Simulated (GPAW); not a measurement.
# Collinear magnetic orders of Mn2Ga2S5 with GPAW

Does Mn2Ga2S5 prefer parallel or opposed moments, or none?

Main program and level: GPAW 26.7.0; PBE with U = 4 eV on Mn d; plane waves with GPAW's PAW setups, scalar-relativistic.

## Step 1: Set-up

It takes space group P-3m1 (No. 164, trigonal). The conventional cell has a = 3.728 Å, b = 3.728 Å, c = 15.333 Å, α = 90.00°, β = 90.00°, γ = 120.00°. Nearest to Mn lie 6 S at 2.52 to 2.63 Å. Ga has 4 S at 2.23 to 2.38 Å nearest. S has 6 Mn at 2.63 Å nearest. S has 1 Ga at 2.23 Å and 3 Mn at 2.52 Å nearest. S has 3 Ga at 2.38 Å nearest. Farther neighbours and most contacts between anions are not listed.

Structure file:

```
Mn Ga S
1.0
     3.72795    0.00000    0.00000
    -1.86398    3.22850    0.00000
     0.00000    0.00000   15.33346
Mn Ga S
2 2 5
Cartesian
  0.0000 2.1523 6.1625
  1.8640 1.0762 9.1710
  0.0000 2.1523 12.7054
  1.8640 1.0762 2.6281
  0.0000 0.0000 7.6667
  0.0000 2.1523 10.4744
  1.8640 1.0762 4.8590
  0.0000 2.1523 1.6237
  1.8640 1.0762 13.7098
```

The cell comes from a database of computed structures and need not be the stable phase.

## Step 2: Run 1 (ferro ++)

Parallel moments need no larger cell; this start tests for a ferromagnetic state only. A Hubbard term is added for the open shell, at a value in common use.

File order1.py:

```python
import json
import numpy as np
from ase import Atoms
from ase.parallel import paropen, parprint
from gpaw import GPAW

atoms = Atoms(['Mn', 'Mn', 'Ga', 'Ga', 'S', 'S', 'S', 'S', 'S'],
    cell=[[3.72795449, 0.0, 0.0],
         [-1.86397725, 3.22850329, 0.0],
         [0.0, 0.0, 15.333456]],
    scaled_positions=[[0.33333333, 0.66666667, 0.401899],
         [0.66666667, 0.33333333, 0.598101],
         [0.33333333, 0.66666667, 0.828604],
         [0.66666667, 0.33333333, 0.171396],
         [0.0, 0.0, 0.5],
         [0.33333333, 0.66666667, 0.68311],
         [0.66666667, 0.33333333, 0.31689],
         [0.33333333, 0.66666667, 0.105892],
         [0.66666667, 0.33333333, 0.894108]],
    pbc=True,
    magmoms=[4.5, 4.5, 0.0, 0.0, 0.0, 0.0, 0.0, 0.0, 0.0])
atoms.calc = GPAW(mode={'name': 'pw', 'ecut': 550},
    xc='PBE',
    kpts={'size': (8, 8, 2), 'gamma': True},
    occupations={'name': 'fermi-dirac', 'width': 0.05},
    convergence={'density': 1e-05, 'energy': 1e-05},
    maxiter=200,
    setups={'Mn': ':d,4.0'},
    symmetry={'tolerance': 1e-4},
    txt='order1.txt')
e = atoms.get_potential_energy(force_consistent=True)
res = {'free_energy': e, 'energy_sigma0': atoms.get_potential_energy(), 'fermi_energy': atoms.calc.get_fermi_level()}
res['moments'] = atoms.get_magnetic_moments().tolist()
res['total'] = atoms.get_magnetic_moment()
parprint('site moments (muB):', np.round(res['moments'], 3))
parprint(f"total moment: {res['total']:.3f} muB")
parprint(f'free energy: {e:.6f} eV')
atoms.calc.write('order1.gpw')
with paropen('results.json', 'w') as f:
    json.dump(res, f)
```

The run is started by

```console
> OMP_NUM_THREADS=1 mpirun -n 4 gpaw python order1.py > order1.log
```

Output:

```text
site moments (muB): [4.464 4.464 0.018 0.018 0.07  0.036 0.036 0.016 0.016]
total moment: 9.991 muB
free energy: -50.005950 eV

--- order1.txt ---
Input parameters:
  mode=PW(ecut=550),
  convergence={'density': 1e-05, 'energy': 1e-05},
  kpts=MonkhorstPack(size=(8, 8, 2), gamma=True),
  maxiter=200,
  occupations=Occupations(name='fermi-dirac', width=0.05),
  setups={'Mn': ':d,4.0'},
  symmetry=Symmetry(tolerance=0.0001),
  xc=XC(name='PBE')

Diagonalizing LCAO Hamiltonian
Converting LCAO to pw mode

            S
        Ga

        S

            Mn

       SMn

            S

            Ga
        S

Atoms  # Å, Bohr magnetons
|   | symbol |         x |        y |         z |    initial magnetic moments |
|---|--------|-----------|----------|-----------|-----------------------------|
| 0 |     Mn | -0.000000 | 2.152336 |  6.162501 | ( 0.0000,  0.0000,  4.5000) |
| 1 |     Mn |  1.863977 | 1.076168 |  9.170955 | ( 0.0000,  0.0000,  4.5000) |
| 2 |     Ga | -0.000000 | 2.152336 | 12.705363 | ( 0.0000,  0.0000,  0.0000) |
| 3 |     Ga |  1.863977 | 1.076168 |  2.628093 | ( 0.0000,  0.0000,  0.0000) |
| 4 |      S |  0.000000 | 0.000000 |  7.666728 | ( 0.0000,  0.0000,  0.0000) |
| 5 |      S | -0.000000 | 2.152336 | 10.474437 | ( 0.0000,  0.0000,  0.0000) |
| 6 |      S |  1.863977 | 1.076168 |  4.859019 | ( 0.0000,  0.0000,  0.0000) |
| 7 |      S | -0.000000 | 2.152336 |  1.623690 | ( 0.0000,  0.0000,  0.0000) |
| 8 |      S |  1.863977 | 1.076168 | 13.709766 | ( 0.0000,  0.0000,  0.0000) |

Unit cell  # Å
| periodic |         x |        y |         z |   lengths |     angles |
|----------|-----------|----------|-----------|-----------|------------|
|      yes |  3.727954 | 0.000000 |  0.000000 |  3.727954 |  90.000000 |
|      yes | -1.863977 | 3.228503 |  0.000000 |  3.727954 |  90.000000 |
|      yes |  0.000000 | 0.000000 | 15.333456 | 15.333456 | 120.000000 |

Number of symmetries: 12

BZ-sampling:
  Number of BZ points: 128
  Number of IBZ points: 20

  Monkhorst-Pack size: [8, 8, 2]
  Monkhorst-Pack shift: [0.0625, 0.0625, 0.25]

K-points  # in reciprocal-cell coordinates
|     |                                coordinates |     weight |
|-----|--------------------------------------------|------------|
|   0 | (  0.00000000,   0.00000000,   0.00000000) | 0.00781250 |
|   1 | (  0.00000000,   0.00000000,   0.50000000) | 0.00781250 |
|   2 | (  0.12500000,   0.00000000,   0.00000000) | 0.04687500 |
|   3 | (  0.12500000,   0.00000000,   0.50000000) | 0.04687500 |
|   4 | (  0.25000000,  -0.12500000,   0.00000000) | 0.04687500 |
|   5 | (  0.25000000,  -0.12500000,   0.50000000) | 0.04687500 |
|   6 | (  0.25000000,   0.00000000,   0.00000000) | 0.04687500 |
|   7 | (  0.25000000,   0.00000000,   0.50000000) | 0.04687500 |
|   8 | (  0.37500000,  -0.12500000,   0.00000000) | 0.09375000 |
|   9 | (  0.37500000,  -0.12500000,   0.50000000) | 0.09375000 |
| ... |                                            |            |
|  19 | (  0.50000000,   0.50000000,   0.50000000) | 0.02343750 |

Plane wave coefficients: 5432
Cutoff: 550.0 eV

Spin-components: 2 (collinear spins)
Bands:           49
Projectors:      47
Spin-degeneracy: 1
Datatype:        complex128

Parallelization:
  kpt:    4
  domain: 1
  band:   1

Density:
  Valence electrons: 66.0
  Components: 2
  Grid points: [21 21 84]
  Charge: 0.0  # |e|

Potential:
  Grid points: [21 21 84]

species:
  Mn:
    name:    Manganese
    Z:       25.0
    valence: 15
    core:    10
    charge:  0.0  # [|e|]
    Hubbard: {U: 4.0,  # eV
              l: 2,
              scale: True}
    compensation charges:
      type: gauss
      rc: 0.38  # [Å]
      lmax: 2
    cutoffs:
      filter: 2.14  # [Å]
      core: 0.86  # [Å]
    projectors
    | kind |    occ | energy [eV] | rcut [Å] |
    |------|--------|-------------|----------|
    |   3s |  2.000 |     -85.859 |    1.275 |
    |   4s |  2.000 |      -5.106 |    1.275 |
    |   3p |  6.000 |     -54.597 |    1.281 |
    |   4p |  0.000 |      -1.371 |    1.281 |
    |   3d |  5.000 |      -6.771 |    1.138 |
    |    d |        |      20.441 |    1.138 |

    Using partial waves for Mn as LCAO basis

  Ga:
    name:    Gallium
    Z:       31.0
    valence: 3
    core:    28
    charge:  0.0  # [|e|]
    compensation charges:
      type: gauss
      rc: 0.37  # [Å]
      lmax: 2
    cutoffs:
      filter: 2.06  # [Å]
      core: 4.17  # [Å]
    projectors
    | kind |    occ | energy [eV] | rcut [Å] |
    |------|--------|-------------|----------|
    |   4s |  2.000 |      -8.945 |    1.164 |
    |   4p |  1.000 |      -2.580 |    1.164 |
    |    s |        |      18.266 |    1.164 |
    |    p |        |      24.631 |    1.164 |
    |    d |        |       0.000 |    1.164 |

    Using partial waves for Ga as LCAO basis

  S:
    name:    Sulfur
    Z:       16.0
    valence: 6
    core:    10
    charge:  0.0  # [|e|]
    compensation charges:
      type: gauss
      rc: 0.24  # [Å]
      lmax: 2
    cutoffs:
      filter: 1.77  # [Å]
      core: 1.66  # [Å]
    projectors
    | kind |    occ | energy [eV] | rcut [Å] |
    |------|--------|-------------|----------|
    |   3s |  2.000 |     -17.254 |    0.974 |
    |   3p |  4.000 |      -7.008 |    0.979 |
    |    s |        |       9.957 |    0.974 |
    |    p |        |      20.203 |    0.979 |
    |    d |        |       0.000 |    0.900 |

    Using partial waves for S as LCAO basis

Reference energy: -223085.618691  # eV

eigensolver:
  PPCG
  Converge bands: occupied
  niter=2

density mixing:
  MSR1-Mixer
  Pratt-step length: 0.05
  Maximum mixing coefficient: 0.75
  Old densities: 10
  SVD Regularization: 0.005
  Good broyden scale: 1.0
  Trust region scale: 1.0
  Backstep threshold: 4.0
  History deletion threshold: 6.0
  Fourier metric: weight=20.0, sigma=0.015

occupation numbers:
  Fermi-Dirac:
    width: 0.0500  # eV

poisson solver:
  ecut: 4400.0  # eV

xc functional:
  name: PBE with 2 nearest neighbor stencil

convergence criteria:
- Maximum integral of absolute [dens]ity change: 1e-05 electrons / valence electron
- Maximum [total energy] change in last 3 cyles: 1e-05 eV / valence electron
- Maximum integral of absolute [eigenst]ate change: 4e-08 eV^2 / valence electron
maximum number of iterations: 200

SCF iterations
|iter     |      energy | eigst |  dens |  magmom |
|---------|-------------|-------|-------|---------|
|iter:   1|       0s |  -50.923455 | +0.16 |       |  +9.0108|
|iter:   2|       4s |  -50.726838 | -1.29 | -0.97 |  +9.0603|
|iter:   3|       7s |  -50.321380 | -1.10 | -1.02 |  +9.5859|
|iter:   4|      11s |  -50.185312 | -1.65 | -1.36 |  +9.7644|
|iter:   5|      15s |  -50.082611 | -1.71 | -1.58 |  +9.8879|
|iter:   6|      19s |  -50.009400 | -2.10 | -1.82 |  +9.9368|
|iter:   7|      22s |  -50.004460 | -3.31 | -2.17 |  +9.9890|
|iter:   8|      26s |  -50.004662 | -4.34 | -2.78 |  +9.9942|
|iter:   9|      30s |  -50.004717c| -5.31 | -3.16 |  +9.9925|
|iter:  10|      33s |  -50.004728c| -6.08 | -3.57 |  +9.9913|
|iter:  11|      37s |  -50.004723c| -6.84 | -4.00 |  +9.9913|
|iter:  12|      41s |  -50.004724c| -7.54c| -4.46 |  +9.9912|
|iter:  13|      42s |  -50.004724c| -8.01c| -4.90 |  +9.9912|
|iter:  14|      44s |  -50.004724c| -8.11c| -5.49c|  +9.9912|

Converged in 14 steps
Energy contributions relative to reference atoms: (reference = -223085.618691)

Energy contributions:
  Kinetic:          97.755613
  Coulomb:         -85.162106
  Zero:              0.584534
  External:          0.000000
  Xc:              -63.181540
  Entropy:          -0.002452
  Spinorbit:         0.000000
  ----------------------------
  Free energy:     -50.005950
  Extrapolated:    -50.004724

dipole moment: (-5.972704, -10.345027, -0.000218)  # |e|*Ang

Total magnetic moment: (0.000000, 0.000000, 9.991206)

Local magnetic moments
|        x |        y |        z |
|----------|----------|----------|
| 0.000000 | 0.000000 | 4.464178 |  # Mn   0
| 0.000000 | 0.000000 | 4.464178 |  # Mn   1
| 0.000000 | 0.000000 | 0.018284 |  # Ga   2
| 0.000000 | 0.000000 | 0.018284 |  # Ga   3
| 0.000000 | 0.000000 | 0.070141 |  # S    4
| 0.000000 | 0.000000 | 0.036420 |  # S    5
| 0.000000 | 0.000000 | 0.036420 |  # S    6
| 0.000000 | 0.000000 | 0.015960 |  # S    7
| 0.000000 | 0.000000 | 0.015960 |  # S    8

Fermi level: 5.568
Eigenvalues  # (at kpt = [0.000, 0.000, 0.000])
| band index |      eig [eV] | occ [0-1] |      eig [eV] | occ [0-1] |
|------------|---------------|-----------|---------------|-----------|
|          0 |       -75.723 |     1.000 |       -70.695 |     1.000 |
|        ... |               |           |               |           |
|         26 |         2.184 |     1.000 |         4.357 |     1.000 |
|         27 |         2.473 |     1.000 |         4.357 |     1.000 |
|         28 |         2.473 |     1.000 |         5.558 |     0.550 |
|         29 |         2.555 |     1.000 |         6.075 |     0.000 |
|         30 |         2.555 |     1.000 |         8.273 |     0.000 |
|         31 |         3.679 |     1.000 |         8.290 |     0.000 |
|         32 |         4.228 |     1.000 |         8.292 |     0.000 |
|         33 |         4.228 |     1.000 |         8.723 |     0.000 |
|         34 |         4.783 |     1.000 |         8.723 |     0.000 |
|         35 |         4.783 |     1.000 |         8.734 |     0.000 |
|         36 |         5.432 |     0.938 |         9.005 |     0.000 |
|         37 |         5.432 |     0.938 |         9.006 |     0.000 |
|         38 |         5.576 |     0.457 |         9.134 |     0.000 |
|         39 |         6.092 |     0.000 |         9.138 |     0.000 |
|         40 |         8.458 |     0.000 |         9.138 |     0.000 |
|        ... |               |           |               |           |
|         48 |        11.221 |     0.000 |        11.890 |     0.000 |

No gap
No difference between direct/indirect transitions
```

It took 54 s on 4 MPI ranks of Intel Xeon Platinum 8488C (Sapphire Rapids), shared host; peak memory 1.3 GiB; 3.6 min of CPU time.

Spin moment in the augmentation sphere by atom:

```
atom  spin moment in the augmentation sphere (μB)
 Mn1                                         4.46
 Mn2                                         4.46
 Ga3                                         0.02
 Ga4                                         0.02
  S5                                         0.07
  S6                                         0.04
  S7                                         0.04
  S8                                         0.02
  S9                                         0.02
```

This step gave:

* magnetization: 9.991 μB
* final state: ferromagnetic

After 14 cycles the largest moment stands at 4.46 μB.

(Part 1 of 2 ends here.)

[Logs and program files are shortened in this print: banners, set-up blocks, solver, clock and traceback lines can be left out without a mark of their own.]

[Logs are printed without paths, hosts, clocks, repeated set-up lines and the standing remarks that a program may print on its own settings, such as how far it seeks lower states.]

[Hosts, paths, dates, database ids (printed as entryN), source tags and the programs' standing remarks are cut or masked in the printed files.]

[Where a cell is said to come from a database of computed structures, the database is the Materials Project.]
